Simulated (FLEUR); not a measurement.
# Magnetic state of FeS2 (Marcasite) from several starts

Wanted: the moments of FeS2 (Marcasite) and the energy of each order that was tried.

Method: PBE with U = 4.5 eV on Fe d; all-electron FLAPW, Dirac cores, scalar-relativistic bands, in FLEUR MaX-R8.1.

**1. The structure**

The structure is orthorhombic, space group Pnnm (No. 58). Conventional cell: a = 4.445 Å, b = 5.425 Å, c = 3.386 Å, α = 90.00°, β = 90.00°, γ = 90.00°. Fe has 6 S at 2.24 to 2.25 Å nearest. S has 1 S at 2.21 Å and 3 Fe at 2.24 to 2.25 Å nearest. Farther neighbours and most contacts between anions are not listed.

Coordinates:

```
Fe S
1.0
     4.44460    0.00000    0.00000
     0.00000    5.42460    0.00000
     0.00000    0.00000    3.38640
Fe S
2 4
Direct
  0.00000 0.00000 0.00000
  0.50000 0.50000 0.50000
  0.20040 0.37870 0.00000
  0.79960 0.62130 0.00000
  0.70040 0.12130 0.50000
  0.29960 0.87870 0.50000
```

**2. Order 1, typed as ferro ++**

The parallel start is the test of whether parallel moments hold. A Hubbard U acts on the open shell, since semilocal functionals spread its electrons too much.

inpgen writes inp.xml from crystal.txt; cutoffs, mixing, functional, smearing and local orbitals are then set in the file. The k list default-1 (kpts.xml, not shown) is a Γ-centred 6×4×8 mesh; where the ranks do not divide the number of points, some are split in two of half the weight.

inp.xml

```
<?xml version="1.0" encoding="UTF-8" standalone="no"?>
<fleurInput fleurInputVersion="0.39">
   <comment>
      FeS2
   </comment>
   <calculationSetup>
      <cutoffs Kmax="3.92" Gmax="11.8" GmaxXC="11.8" numbands="0"/>
      <scfLoop itmax="120" minDistance="0.0001" maxIterBroyd="15" imix="Anderson" alpha="0.05" precondParam="0.0" spinf="2.0" sdNocoIR="T"/>
      <coreElectrons ctail="T" frcor="F" kcrel="0" coretail_lmax="0"/>
      <xcFunctional name="pbe" relativisticCorrections="F"/>
      <magnetism jspins="2"/>
      <soc l_soc="F" theta="0.0" phi="0.0" spav="F"/>
      <expertModes spex="0" secvar="F"/>
      <geometryOptimization l_f="F" forcealpha="1.0" forcemix="BFGS" epsdisp="0.00001" epsforce="0.00001"/>
      <ldaU l_linMix="F" mixParam="0.05" spinf="1.0"/>
   </calculationSetup>
   <cell>
      <bzIntegration valenceElectrons="56.0" mode="hist" fermiSmearingEnergy="0.00183747">
         <kPointListSelection listName="default-1"/>
         <xi:include xmlns:xi="http://www.w3.org/2001/XInclude" href="kpts.xml"> </xi:include>
      </bzIntegration>
      <xi:include xmlns:xi="http://www.w3.org/2001/XInclude" href="sym.xml"> </xi:include>
      <bulkLattice scale="1.0">
         <bravaisMatrix>
            <row-1>    8.3990767333971608     0.0000000000000000     0.0000000000000000</row-1>
            <row-2>    0.0000000000000000    10.2510083355051584     0.0000000000000000</row-2>
            <row-3>    0.0000000000000000     0.0000000000000000     6.3993685483454401</row-3>
         </bravaisMatrix>
      </bulkLattice>
   </cell>
   <atomSpecies>
      <species name="Iron (Fe) 4.000" element="Fe" atomicNumber="26">
         <mtSphere radius="2.09" gridPoints="691" logIncrement="0.017"/>
         <atomicCutoffs lmax="8" lnonsphr="6"/>
         <electronConfig flipSpins="F">
            <coreConfig>(1s1/2) (2s1/2) (2p1/2) (2p3/2)</coreConfig>
            <valenceConfig>(3s1/2) (3p1/2) (3p3/2) (4s1/2) (3d3/2) (3d5/2)</valenceConfig>
            <stateOccupation state="(3d3/2)" spinUp="2.0" spinDown="0.4"/>
            <stateOccupation state="(3d5/2)" spinUp="3.0" spinDown="0.6"/>
         </electronConfig>
         <energyParameters s="4" p="4" d="3" f="4"/>
         <ldaU l="2" U="4.5" J="0.0" l_amf="F"/>
         <lo type="SCLO" l="0" n="3" eDeriv="0"/>
         <lo type="SCLO" l="1" n="3" eDeriv="0"/>
      </species>
      <species name="Sulfur (S)" element="S" atomicNumber="16">
         <mtSphere radius="2.04" gridPoints="675" logIncrement="0.017"/>
         <atomicCutoffs lmax="8" lnonsphr="6"/>
         <electronConfig flipSpins="F">
            <coreConfig>(1s1/2) (2s1/2) (2p1/2) (2p3/2)</coreConfig>
            <valenceConfig>(3s1/2) (3p1/2) (3p3/2)</valenceConfig>
            <stateOccupation state="(3p1/2)" spinUp="0.666667" spinDown="0.666667"/>
            <stateOccupation state="(3p3/2)" spinUp="1.333333" spinDown="1.333333"/>
         </electronConfig>
         <energyParameters s="3" p="3" d="3" f="4"/>
      </species>
   </atomSpecies>
   <atomGroups>
      <atomGroup species="Iron (Fe) 4.000">
         <relPos label="                   1">.0000000000 .0000000000 .0000000000</relPos>
         <relPos label="                   2">1.000/2.000 1.000/2.000 1.000/2.000</relPos>
         <force calculate="T" relaxXYZ="TTT"/>
      </atomGroup>
      <atomGroup species="Sulfur (S)">
         <relPos label="                   3">.2004000000 .3787000000 .0000000000</relPos>
         <relPos label="                   4">-.2004000000 -.3787000000 .0000000000</relPos>
         <relPos label="                   5">-.2996000000 .1213000000 1.000/2.000</relPos>
         <relPos label="                   6">.2996000000 -.1213000000 1.000/2.000</relPos>
         <force calculate="T" relaxXYZ="TTT"/>
      </atomGroup>
   </atomGroups>
   <output dos="F" band="F" slice="F">
      <bandDOS minEnergy="-.5*Htr" maxEnergy="0.5*Htr" sigma="0.015" storeEVData="T"/>
      <plotting iplot="0" polar="F">
         <plot TwoD="T" vec1="  1.0  0.0  0.0" vec2="  0.0  1.0  0.0" vec3="  0.0  0.0  1.0" zero="  0.0  0.0  0.0" file="plot"/>
      </plotting>
      <moessbauerParams electricFieldGradient="F" isomerShift="F" coreHyperfine="F" valenceHyperfine="F"/>
   </output>
</fleurInput>
```

crystal.txt

```
FeS2
&input film=F cartesian=F /
4.44460000000  0.00000000000  0.00000000000
0.00000000000  5.42460000000  0.00000000000
0.00000000000  0.00000000000  3.38640000000
1.8897261246
1.0 1.0 1.0

6
26 0.00000000000  0.00000000000  0.00000000000 : 4.000
26 0.50000000000  0.50000000000  0.50000000000 : 4.000
16 0.20040000000  0.37870000000  0.00000000000
16 0.79960000000  0.62130000000  0.00000000000
16 0.70040000000  0.12130000000  0.50000000000
16 0.29960000000  0.87870000000  0.50000000000

&kpt div1=6 div2=4 div3=8 gamma=T /
```

The run is started by

```bash
$ OMP_NUM_THREADS=1 inpgen -f crystal.txt > inpgen.log  # inp.xml is then edited as shown
$ OMP_NUM_THREADS=1 mpirun -n 4 fleur_MPI > fleur.log
```

The program printed:

```text
Welcome to FLEUR        (www.flapw.de)
      MaX-Release 8.1          (www.max-centre.eu)

 ========== k-point set info ==========
 Selected k-point list: default-1
 k-point list type: mesh
 6 x 4 x 8
 Number of k points: 60

 ------------Calculation Setup---------------------------
 Number of MPI-tasks      :            4
 Number of PE/node        :            4
 Number of OMP-threads    :            1
 k-points in parallel     :            4
 pe's per k-point         :            1
 No of k-point loops      :           15
 Eigenvalue solver        :       lapack
 Number of basis functions:          610
 Approximate size of matrices (H+S) per k-point:         0.006 GB
 --------------------------------------------------------
 no density matrix found ... skipping LDA+U
 Reset of history
 Iteration:     1   Distance:      32.04245212 me/bohr^3
 Iteration:     2   Distance:      23.60314976 me/bohr^3
 Iteration:     3   Distance:      21.53835626 me/bohr^3
 Iteration:     4   Distance:      13.80724053 me/bohr^3
 Iteration:     5   Distance:       4.84621519 me/bohr^3
 Iteration:     6   Distance:       4.09923736 me/bohr^3
 Iteration:     7   Distance:       3.44274257 me/bohr^3
 Iteration:     8   Distance:       2.47105189 me/bohr^3
 Iteration:     9   Distance:       2.29395647 me/bohr^3
 Iteration:    10   Distance:       2.09897736 me/bohr^3
[... 22 iterations left out ...]
 Iteration:    33   Distance:       0.00217370 me/bohr^3
 Iteration:    34   Distance:       0.00153662 me/bohr^3
 Iteration:    35   Distance:       0.00109999 me/bohr^3
 Iteration:    36   Distance:       0.00121361 me/bohr^3
 Iteration:    37   Distance:       0.00099369 me/bohr^3
 Iteration:    38   Distance:       0.00076310 me/bohr^3
 Iteration:    39   Distance:       0.00105235 me/bohr^3
 Iteration:    40   Distance:       0.00044573 me/bohr^3
 Iteration:    41   Distance:       0.00012742 me/bohr^3
 Iteration:    42   Distance:       0.00007813 me/bohr^3

 ********************************************************************
 Run finished successfully
 Stop message:
   all done
 ********************************************************************

--- out.xml (last complete iteration) ---
<iteration numberForCurrentRun="   42" overallNumber="   42">
         [... left out ...]
         <bandgap value="0.0104863036" units="eV"/>
         <sumValenceSingleParticleEnergies value="-24.0703750946" units="Htr"/>
         <FermiEnergy value="0.3848170728" units="Htr"/>
         <valenceDensity>
            <mtCharges spin="1">
               <mtCharge atomType="1" total="8.3290668" s="1.1279509" p="3.1449384" d="4.0410274" f="0.0126926"/>
               <mtCharge atomType="2" total="2.0179205" s="0.7275767" p="1.2173868" d="0.0631999" f="0.0076591"/>
            </mtCharges>
            <mtCharges spin="2">
               <mtCharge atomType="1" total="6.1774698" s="1.1138567" p="3.1318512" d="1.9165752" f="0.0125003"/>
               <mtCharge atomType="2" total="2.1008576" s="0.7122308" p="1.3224602" d="0.0588179" f="0.0058660"/>
            </mtCharges>
            <spinDependentCharge spin="1" total="29.9898661" interstitial="5.2600507" mtSpheres="24.7298154"/>
            <spinDependentCharge spin="2" total="26.0101339" interstitial="5.2517641" mtSpheres="20.7583697"/>
            <totalCharge value="56.0000000000"/>
         </valenceDensity>
         [... left out ...]
         <allElectronCharges>
            <spinDependentCharge spin="1" total="59.9898661" interstitial="5.2604478" mtSpheres="54.7294183"/>
            <spinDependentCharge spin="2" total="56.0101338" interstitial="5.2521630" mtSpheres="50.7579709"/>
            <totalCharge value="115.9999999726"/>
         </allElectronCharges>
         <magneticMomentsInMTSpheres units="muBohr">
            <globalMagMoment atomType="1" vec="0.00000   0.00000   2.15160"/>
            <localMagMoment atomType="1" vec="0.00000   0.00000   2.15160"/>
            <globalMagMoment atomType="2" vec="0.00000   0.00000  -0.08294"/>
            <localMagMoment atomType="2" vec="0.00000   0.00000  -0.08294"/>
         </magneticMomentsInMTSpheres>
         <moessbauerParams unitsHFF="kG" unitsIS="e/bohr^3" unitsEFG="Htr/bohr^2">
         </moessbauerParams>
         <totalEnergy value="    -4142.1548575378" units="Htr">
            <sumOfEigenvalues value="    -2353.5469705956">
               <coreElectrons value="-2329.4765955010"/>
               <valenceElectrons value="-24.0703750946"/>
            </sumOfEigenvalues>
            <densityCoulombPotentialIntegral value="-6260.1652830959"/>
            <densityEffectivePotentialIntegral value="-6538.4824521619"/>
            <chargeDenXCDenIntegral value="-214.8233680156"/>
            <FockExchangeEnergyValence value="0.0000000000"/>
            <FockExchangeEnergyCore value="0.0000000000"/>
            <atomTypeDependentContributions atomType="1">
               <electronNucleiInteractionDifferentMTs value="3036.8231480858"/>
               <MadelungTerm value="-24.9859925210"/>
            </atomTypeDependentContributions>
            <atomTypeDependentContributions atomType="2">
               <electronNucleiInteractionDifferentMTs value="1883.9541617437"/>
               <MadelungTerm value="-37.1580782071"/>
            </atomTypeDependentContributions>
            <dftUCorrection value="-0.7370510171"/>
            <tkbTimesEntropy value="0.0005029536"/>
            <freeEnergy value="-4142.1553604914"/>
            <extrapolationTo0K value="-4142.1551090146"/>
         </totalEnergy>
         <ldaUDensityMatrix>
            <densityMatrixFor spin="1" atomType="1" uIndex="1" l="2" U="4.50000000" J="0.00000000">
               (+0.77836,+0.00000) (+0.00000,+0.00000) (-0.04871,+0.05113) (+0.00000,+0.00000) (-0.01928,+0.06189)
               (+0.00000,+0.00000) (+0.82929,+0.00000) (+0.00000,+0.00000) (+0.00384,+0.00042) (+0.00000,+0.00000)
               (-0.04871,-0.05113) (+0.00000,+0.00000) (+0.82573,+0.00000) (+0.00000,+0.00000) (-0.04871,+0.05113)
               (+0.00000,+0.00000) (+0.00384,-0.00042) (+0.00000,+0.00000) (+0.82929,+0.00000) (+0.00000,+0.00000)
               (-0.01928,-0.06189) (+0.00000,+0.00000) (-0.04871,-0.05113) (+0.00000,+0.00000) (+0.77836,+0.00000)
            </densityMatrixFor>
            <densityMatrixFor spin="2" atomType="1" uIndex="1" l="2" U="4.50000000" J="0.00000000">
               (+0.42413,+0.00000) (+0.00000,+0.00000) (-0.03011,-0.07923) (+0.00000,+0.00000) (+0.11977,+0.24635)
               (+0.00000,+0.00000) (+0.48667,+0.00000) (+0.00000,+0.00000) (+0.20809,-0.16077) (+0.00000,+0.00000)
               (-0.03011,+0.07923) (+0.00000,+0.00000) (+0.09497,+0.00000) (+0.00000,+0.00000) (-0.03011,-0.07923)
               (+0.00000,+0.00000) (+0.20809,+0.16077) (+0.00000,+0.00000) (+0.48667,+0.00000) (+0.00000,+0.00000)
               (+0.11977,-0.24635) (+0.00000,+0.00000) (-0.03011,+0.07923) (+0.00000,+0.00000) (+0.42413,+0.00000)
            </densityMatrixFor>
         </ldaUDensityMatrix>
         <ldaUDensityMatrixConvergence>
            <distance spin="1" distance="0.000005"/>
            <distance spin="2" distance="0.000005"/>
         </ldaUDensityMatrixConvergence>
         <densityConvergence units="me/bohr^3">
            <chargeDensity spin="1" distance="0.0000520859"/>
            <chargeDensity spin="2" distance="0.0000410630"/>
            <overallChargeDensity distance="0.0000519040"/>
            <spinDensity distance="0.0000781293"/>
         </densityConvergence>
      </iteration>
```

Elapsed: 3.5 min, on 4 MPI ranks of Arm Neoverse V1, shared host; peak memory 0.32 GiB; 14 min of CPU time.

Spin moment in the muffin-tin sphere by atom:

```
atom  spin moment in the muffin-tin sphere (μB)
 Fe1                                       2.15
 Fe2                                       2.15
  S3                                      -0.08
  S4                                      -0.08
  S5                                      -0.08
  S6                                      -0.08
```

This step gave:

- free energy: -112713.7894 eV
- program's band gap on this mesh (in a metal only a level spacing): 0.01049 eV
- magnetization: 3.980 μB
- final state: ferromagnetic, with opposed induced moments

After 42 cycles the largest moment stands at 2.15 μB.

(Part 1 of 3 ends here.)

[Logs and program files are shortened in this print: banners, set-up blocks, solver, clock and traceback lines can be left out without a mark of their own.]

[Logs are printed without paths, hosts, clocks, repeated set-up lines and the standing remarks that a program may print on its own settings, such as how far it seeks lower states.]

[Hosts, paths, dates, database ids (printed as entryN), source tags and the programs' standing remarks are cut or masked in the printed files.]

[Where a cell is said to come from a database of computed structures, the database is the Materials Project.]
